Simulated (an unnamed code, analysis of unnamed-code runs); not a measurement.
## monolayer PbO with V_Pb-I_O

Question: what does V_Pb-I_O cost in monolayer PbO, which spin state does it take, and where do its states lie against the vacuum level? Model: a cell of 32 host atoms with 1 Pb and 1 O taken out and 1 I put in, with vacuum above and below.

Program: the unnamed code. Level of theory: plane-wave PAW DFT, PBE; supercells relaxed in a periodic cell with vacuum, the primitive cell and the final single points with the Coulomb interaction cut along the normal. Results are calculated unless marked as measured.

Most raw output is cut from this account.

## 1. The starting structure

The cell holds 31 atoms: 15 Pb, 15 O and 1 I. Its edges and angles: a = 10.454 Å, b = 11.477 Å, c = 32.000 Å, α = 90.0°, β = 90.0°, γ = 90.0°. It derives from PbO (PbO monolayer (from Pca2_1)), repeated 2×2×1. Vacuum lies along c. Nearest the centre at fractional (0.596, 0.522, 0.469): I30 at 1.12 Å, O13 at 2.44 Å, O6 at 2.53 Å, Pb27 at 2.80 Å, Pb19 at 2.84 Å, O24 at 3.40 Å, Pb10 at 3.66 Å, O31 at 3.67 Å.

Coordinates:

```xyz
31
Lattice="10.4541 0.0000 0.0000 0.0000 11.4766 0.0000 0.0000 0.0000 32.0000" Properties=species:S:1:pos:R:3
Pb   -0.0740   -0.0079   14.6731
Pb    5.1531    2.8613   17.3269
Pb    2.5395    5.4487   17.3269
Pb    2.5395    2.5795   14.6731
O     4.7022    2.1424   15.2460
O     4.7022    5.0115   16.7540
O     2.0886    0.4293   15.2460
O     2.0886    3.2985   16.7540
Pb   -0.0740    5.7305   14.6731
Pb    5.1531    8.5996   17.3269
Pb    2.5395   11.1870   17.3269
Pb    2.5395    8.3179   14.6731
O     4.7022    7.8807   15.2460
O     4.7022   10.7498   16.7540
O     2.0886    6.1676   15.2460
O     2.0886    9.0368   16.7540
Pb    5.1531   -0.0079   14.6731
Pb   10.3801    2.8613   17.3269
Pb    7.7666    5.4487   17.3269
Pb    7.7666    2.5795   14.6731
O     9.9292    2.1424   15.2460
O     9.9292    5.0115   16.7540
O     7.3157    0.4293   15.2460
O     7.3157    3.2985   16.7540
Pb   10.3801    8.5996   17.3269
Pb    7.7666   11.1870   17.3269
Pb    7.7666    8.3179   14.6731
O     9.9292    7.8807   15.2460
O     9.9292   10.7498   16.7540
I     7.3157    6.1676   15.2460
O     7.3157    9.0368   16.7540
```

The cell's shortest repeat is 10.5 Å.

## 2. The perfect sheet

One layer is cut from the bulk crystal and relaxed, atoms and in-plane cell, with the Coulomb interaction cut along the normal so that the layer doesn't feel its images.

File cell/input.yaml:

```yaml
crystal:
  lattice:
    - [5.4517, 0.0, 0.0]
    - [0.0, 5.79079, 0.0]
    - [0.0, 0.0, 26.636606]
  atoms:
    - { symbol: Pb, position: [0.0, 0.0, 0.4505079] }
    - { symbol: Pb, position: [1.0, 0.5, 0.5494921] }
    - { symbol: Pb, position: [0.5, 0.948162, 0.5494921] }
    - { symbol: Pb, position: [0.5, 0.448162, 0.4505079] }
    - { symbol: O, position: [0.885434, 0.358414, 0.4741726] }
    - { symbol: O, position: [0.885434, 0.858414, 0.5258274] }
    - { symbol: O, position: [0.385434, 0.089748, 0.4741726] }
    - { symbol: O, position: [0.385434, 0.589748, 0.5258274] }
  periodic: [true, true, false]
basis:
  ecutwfc: 420
  xc_grid: 2
hamiltonian:
  xc: pbe
kpoints:
  mp_grid: { grid: [6, 6, 1] }
scf:
  occupations: { method: fermi_dirac, width: 0.02 }
  max_iter: 100
relax:
  f_tol: 0.005
  max_steps: 60
  cell: {}
output:
  forces: true
checkpoint:
  write: "../cell.run"
  compress: false
  write_wavefunctions: false
  write_every: 100000
```

The run is started by

```sh
dft run input.yaml --threads 8 --pin off --max-ram 15073MiB --backend cpu --events-out ev --progress --plain --runs-dir out
```

Wall time 86 s (8 threads of Arm Neoverse V1, shared host); peak memory 2 GiB; 10 min of CPU time.

The in-plane vectors went from 5.452 and 5.791 Å, as in the bulk, to 5.227 and 5.738 Å; the layer is 2.65 Å thick between its outer atoms.

## 3. Does the sheet stay flat and symmetric?

The defect-free supercell is relaxed from atoms displaced by 0.08 Å at random. A buckling or a charge-density wave of the sheet itself would otherwise be counted to the defect.

File pristine.relax/input.yaml:

```yaml
crystal:
  lattice:
    - [10.454076216, 0.0, 0.0]
    - [0.0, 11.4766169068, 0.0]
    - [0.0, 0.0, 15.0]
  atoms:
    - { symbol: Pb, position: [-0.0070756358, -0.0006842265, 0.4115372001] }
    - { symbol: Pb, position: [0.4929243642, 0.2493157735, 0.5884627999] }
    - { symbol: Pb, position: [0.2429243642, 0.4747652265, 0.5884627999] }
    - { symbol: Pb, position: [0.2429243642, 0.2247652265, 0.4115372001] }
[... 22 atom lines left out ...]
    - { symbol: Pb, position: [0.7429243642, 0.9747652265, 0.5884627999] }
    - { symbol: Pb, position: [0.7429243642, 0.7247652265, 0.4115372001] }
    - { symbol: O, position: [0.9497926358, 0.6866717312, 0.4497302098] }
    - { symbol: O, position: [0.9497926358, 0.9366717312, 0.5502697902] }
    - { symbol: O, position: [0.6997926358, 0.5374092688, 0.4497302098] }
    - { symbol: O, position: [0.6997926358, 0.7874092688, 0.5502697902] }
basis:
  ecutwfc: 420
  xc_grid: 2
hamiltonian:
  xc: pbe
kpoints:
  mp_grid: { grid: [1, 1, 1] }
scf:
  occupations: { method: fermi_dirac, width: 0.01 }
  max_iter: 100
output:
  forces: true
relax:
  f_tol: 0.015
  max_steps: 100
  random_displacement: { amplitude: 0.08, seed: 3865 }
```

Wall time 19 s (8 threads); peak memory 1.4 GiB.

At the zone centre alone the symmetric supercell lies within 1 meV an atom of the primitive cell's dense mesh.

It ends 0.035 eV below the symmetric cell, so the symmetric sheet is kept as the host.

## 4. Band edges against the vacuum level

With the interaction cut along the normal, the potential far from the sheet is the zero of energy, so band edges and defect states of different cells share one scale, as long as a cell has no dipole along the normal.

File host/input.yaml:

```yaml
crystal:
  lattice:
    - [5.227038108, 0.0, 0.0]
    - [0.0, 5.7383084534, 0.0]
    - [0.0, 0.0, 32.0]
  atoms:
    - { symbol: Pb, position: [-0.0141512716, -0.001368453, 0.4585330625] }
    - { symbol: Pb, position: [0.9858487284, 0.498631547, 0.5414669375] }
    - { symbol: Pb, position: [0.4858487284, 0.949530453, 0.5414669375] }
    - { symbol: Pb, position: [0.4858487284, 0.449530453, 0.4585330625] }
    - { symbol: O, position: [0.8995852716, 0.3733434623, 0.4764360358] }
    - { symbol: O, position: [0.8995852716, 0.8733434623, 0.5235639642] }
    - { symbol: O, position: [0.3995852716, 0.0748185377, 0.4764360358] }
    - { symbol: O, position: [0.3995852716, 0.5748185377, 0.5235639642] }
  periodic: [true, true, false]
basis:
  ecutwfc: 420
  xc_grid: 2
hamiltonian:
  xc: pbe
kpoints:
  mp_grid: { grid: [2, 2, 1] }
  band_path: { path: [VBM, CBM], npoints: 1 }
scf:
  occupations: { method: fixed }
  max_iter: 100
output:
  forces: true
  eigenvalues: true
  write_potential: true
  volumetric_format: npy
```

Run time: 29 s. Hardware: 8 threads; peak memory 2.2 GiB.

The band edges were searched for over the zone, on the density of this mesh. The valence top lies 4.86 eV and the conduction bottom 1.94 eV below the vacuum level: a gap of 2.93 eV.

## 5. Relaxing the neutral defect

Atoms start from random displacements, so no symmetry is imposed. The relaxation runs in a plain periodic cell, 17 Å high against 32 Å with the cut-off, with 14 Å between the perfect sheet and its image; that is cheaper, but a defect with a dipole feels the field of its images there. The electron count is odd, and the moment is held at 1 μB.

File q0_M1.relax_smeared/input.yaml:

```yaml
crystal:
  lattice:
    - [10.45407622, 0.0, 0.0]
    - [0.0, 11.47661691, 0.0]
    - [0.0, 0.0, 17.0]
  atoms:
    - { symbol: Pb, position: [-0.00707564, -0.00068423, 0.42194459] }
    - { symbol: Pb, position: [0.49292436, 0.24931577, 0.57805541] }
    - { symbol: Pb, position: [0.24292436, 0.47476523, 0.57805541] }
    - { symbol: Pb, position: [0.24292436, 0.22476523, 0.42194459] }
    - { symbol: O, position: [0.44979264, 0.18667173, 0.4556443] }
    - { symbol: O, position: [0.44979264, 0.43667173, 0.5443557] }
    - { symbol: O, position: [0.19979264, 0.03740927, 0.4556443] }
    - { symbol: O, position: [0.19979264, 0.28740927, 0.5443557] }
[... 19 atom lines left out ...]
    - { symbol: O, position: [0.94979264, 0.68667173, 0.4556443] }
    - { symbol: O, position: [0.94979264, 0.93667173, 0.5443557] }
    - { symbol: I, position: [0.69979264, 0.53740927, 0.4556443] }
    - { symbol: O, position: [0.69979264, 0.78740927, 0.5443557] }
basis:
  ecutwfc: 420
  xc_grid: 2
hamiltonian:
  xc: pbe
kpoints:
  mp_grid: { grid: [1, 1, 1] }
magnetization:
  spin_polarized: true
  initial_magnetization: 1
  spin_locking: { lock_magnetization: hard }
scf:
  occupations: { method: fermi_dirac, width: 0.01 }
  max_iter: 100
output:
  forces: true
relax:
  f_tol: 0.02
  max_steps: 80
  random_displacement: { amplitude: 0.03, seed: 3815 }
```

Wall time 6 min (8 threads); peak memory 2.6 GiB; 46 min of CPU time.

In the next tables energies count from the displaced start, and moves from the positions in the input.

Relaxation path:

```csv
step,energy less that of the first step (eV),largest force component (eV/Å)
1,0.0000,14.1989
2,-5.6853,4.6824
3,-7.2484,1.7389
4,-7.8659,0.8314
5,-8.1657,0.4365
6,-8.3969,0.3816
7,-8.5413,0.2198
8,-8.6137,0.1552
9,-8.6588,0.0782
10,-8.6871,0.0804
11,-8.7009,0.1189
12,-8.7391,0.1119
13,-8.7654,0.1314
14,-8.7726,0.1110
15,-8.7231,0.2857
16,-8.7829,0.1014
17,-8.7812,0.1163
18,-8.7899,0.0288
19,-8.7907,0.0291
20,-8.7915,0.0217
21,-8.7920,0.0104
```

Relaxation steps 15, 17 were tried and not accepted.

The atoms that moved most (Å, from the sites as typed, ahead of the random displacement, the mean shift of all atoms taken out):

```csv
atom,dx,dy,dz,length
I30,-0.339,-0.447,-1.938,2.017
Pb19,-0.789,0.047,-0.838,1.152
O13,0.501,0.122,0.472,0.699
Pb27,-0.305,0.508,0.227,0.634
Pb12,0.594,-0.102,0.131,0.616
Pb10,0.147,0.189,0.446,0.506
O22,-0.288,0.069,-0.376,0.479
O31,0.133,0.151,0.396,0.445
```

Final coordinates:

```xyz
31
Lattice="10.4541 0.0000 0.0000 0.0000 11.4766 0.0000 0.0000 0.0000 17.0000" Properties=species:S:1:pos:R:3
Pb    0.1060   -0.1008    7.2311
Pb    5.3272    2.5797    9.9731
Pb    2.7782    5.4243    9.9025
Pb    2.6284    2.6619    7.3044
O     4.7169    2.0405    7.8865
O     4.8503    4.7090    9.5493
O     2.1693    0.5041    7.8903
O     1.9825    3.4156    9.3083
Pb    0.0068    6.0116    7.1005
Pb    5.3041    8.7878   10.2780
Pb    2.4304   11.1508    9.9799
Pb    3.1375    8.2150    7.3089
O     5.2074    8.0023    8.2232
O     4.6680   10.8361    9.5540
O     2.1494    6.2753    7.9015
O     2.1364    9.0785    9.1611
Pb    4.9867   -0.1195    7.4058
Pb   10.1549    3.1218    9.6928
Pb    6.9817    5.4948    8.9943
Pb    7.7152    2.2847    7.0597
O     9.8659    1.9963    7.7611
O     9.6452    5.0803    8.8830
O     7.2605    0.1882    7.8968
O     7.2979    3.2289    9.0407
Pb   10.4325    8.4919    9.7695
Pb    8.0035   11.3265   10.0106
Pb    7.4656    8.8251    7.4049
O     9.6577    7.9992    7.7308
O    10.0702   10.7061    9.3185
I     6.9814    5.7200    5.8135
O     7.4532    9.1873    9.6558
```

Neighbours of the ideal centre at the end:

```csv
atom,distance (Å)
Pb19,1.747
I30,1.862
O13,2.368
O6,2.790
Pb27,3.087
O24,3.342
O22,3.794
Pb12,3.815
```

All neutral relaxations:

```csv
moment (μB),filling,outcome,structures computed,largest displacement from the input (Å),added thickness (Å),time
1,fixed,not converged,5,-,-,2.5 min
1,smeared,converged,21,2.02,1.81,6 min
```

With the common shift of the atoms taken out, the largest displacement is 2.02 Å, and the sheet with its defect is 1.81 Å thicker than the perfect one.

## 6. Energies and states on the vacuum scale

Single points with the cut-off give energies without the images along the normal, and levels against the vacuum; the images in the plane remain.

The cell differs from the one that the last finished run ended in (c 17.000 → 32.000 Å).

File q0_M1.point.pbe/input.yaml:

```yaml
crystal:
  lattice:
    - [10.45407622, 0.0, 0.0]
    - [0.0, 11.47661691, 0.0]
    - [0.0, 0.0, 32.0]
  atoms:
    - { symbol: Pb, position: [0.0101437, -0.00878371, 0.46034533] }
    - { symbol: Pb, position: [0.50957726, 0.22477614, 0.54603321] }
[... 3 atom lines left out ...]
    - { symbol: O, position: [0.46395851, 0.41031656, 0.53278953] }
[... 6 atom lines left out ...]
    - { symbol: O, position: [0.49812566, 0.69726866, 0.49134863] }
[... 5 atom lines left out ...]
    - { symbol: Pb, position: [0.66784188, 0.47878286, 0.51544614] }
[... 4 atom lines left out ...]
    - { symbol: O, position: [0.69809276, 0.28134742, 0.5168971] }
[... 2 atom lines left out ...]
    - { symbol: Pb, position: [0.71413462, 0.76896256, 0.46577822] }
[... 2 atom lines left out ...]
    - { symbol: I, position: [0.66781451, 0.49840547, 0.41604762] }
    - { symbol: O, position: [0.71295131, 0.80051916, 0.53611762] }
  periodic: [true, true, false]
basis:
  ecutwfc: 420
  xc_grid: 2
hamiltonian:
  xc: pbe
kpoints:
  mp_grid: { grid: [1, 1, 1] }
magnetization:
  spin_polarized: true
  initial_magnetization: 1
  spin_locking: { lock_magnetization: hard }
scf:
  occupations: { method: fermi_dirac, width: 0.01 }
  max_iter: 100
output:
  forces: true
  eigenvalues: true
  eigenstates: { localisation: true }
  populations: true
  band_densities: [{ bands: [v1, v1] }, { bands: [c1, c1] }]
  write_density: true
  write_potential: true
  volumetric_format: npy
checkpoint:
  write: "../q0_M1.point.pbe.run"
  compress: false
  write_wavefunctions: false
  write_every: 100000
```

It took 65 s on 8 threads; peak memory 4.6 GiB; 8.3 min of CPU time.

With the cut-off the largest force on the relaxed structure is 0.020 eV/Å, so the structure stays at rest.

From eigenstates.tsv, first k-point; energies on the run's zero. The participation number counts the atoms that a state is spread over, of 31; bands count from 0.

```csv
spin,band,energy (eV),occupation,participation,largest share on,share
down,152,-5.303,1.00,17.2,I30,0.13
down,153,-5.290,1.00,16.6,I30,0.14
down,154,-5.229,1.00,22.3,O15,0.08
down,155,-5.201,1.00,18.1,O6,0.11
down,156,-5.069,1.00,22.1,O28,0.08
down,157,-5.024,1.00,17.6,O13,0.13
down,158,-4.896,0.00,15.4,O22,0.11
down,159,-2.097,0.00,13.1,Pb27,0.21
down,160,-1.983,0.00,23.5,Pb10,0.09
down,161,-1.962,0.00,19.1,Pb19,0.13
down,162,-1.823,0.00,23.8,Pb17,0.10
up,153,-5.341,1.00,17.0,I30,0.12
up,154,-5.299,1.00,20.9,O6,0.10
up,155,-5.246,1.00,19.0,I30,0.10
up,156,-5.136,1.00,22.9,O6,0.08
up,157,-5.076,1.00,21.8,O21,0.08
up,158,-5.072,1.00,15.0,O13,0.17
up,159,-2.112,0.00,13.5,Pb27,0.21
up,160,-2.004,0.00,24.2,Pb27,0.09
up,161,-1.976,0.00,17.5,Pb19,0.14
up,162,-1.848,0.00,24.2,Pb17,0.09
up,163,-1.771,0.00,16.4,Pb19,0.16
```

Under PBE at the zone centre alone, the highest filled state is spin down, spread over 18 of 31 atoms, and the lowest empty one, 0.13 eV above it, is spin down, spread over 15 of 31 atoms.

[end of part 1 of 2]

[Logs are printed without paths, hosts, clocks, repeated set-up lines and the standing remarks that a program may print on its own settings, such as how far it seeks lower states.]

[Hosts, paths, dates, database ids (printed as entryN), source tags and the programs' standing remarks are cut or masked in the printed files.]

[Maps of the electrostatic potential energy from the unnamed code leave out the sawtooth potential of an applied field or a dipole correction, so their vacuum need not be flat.]
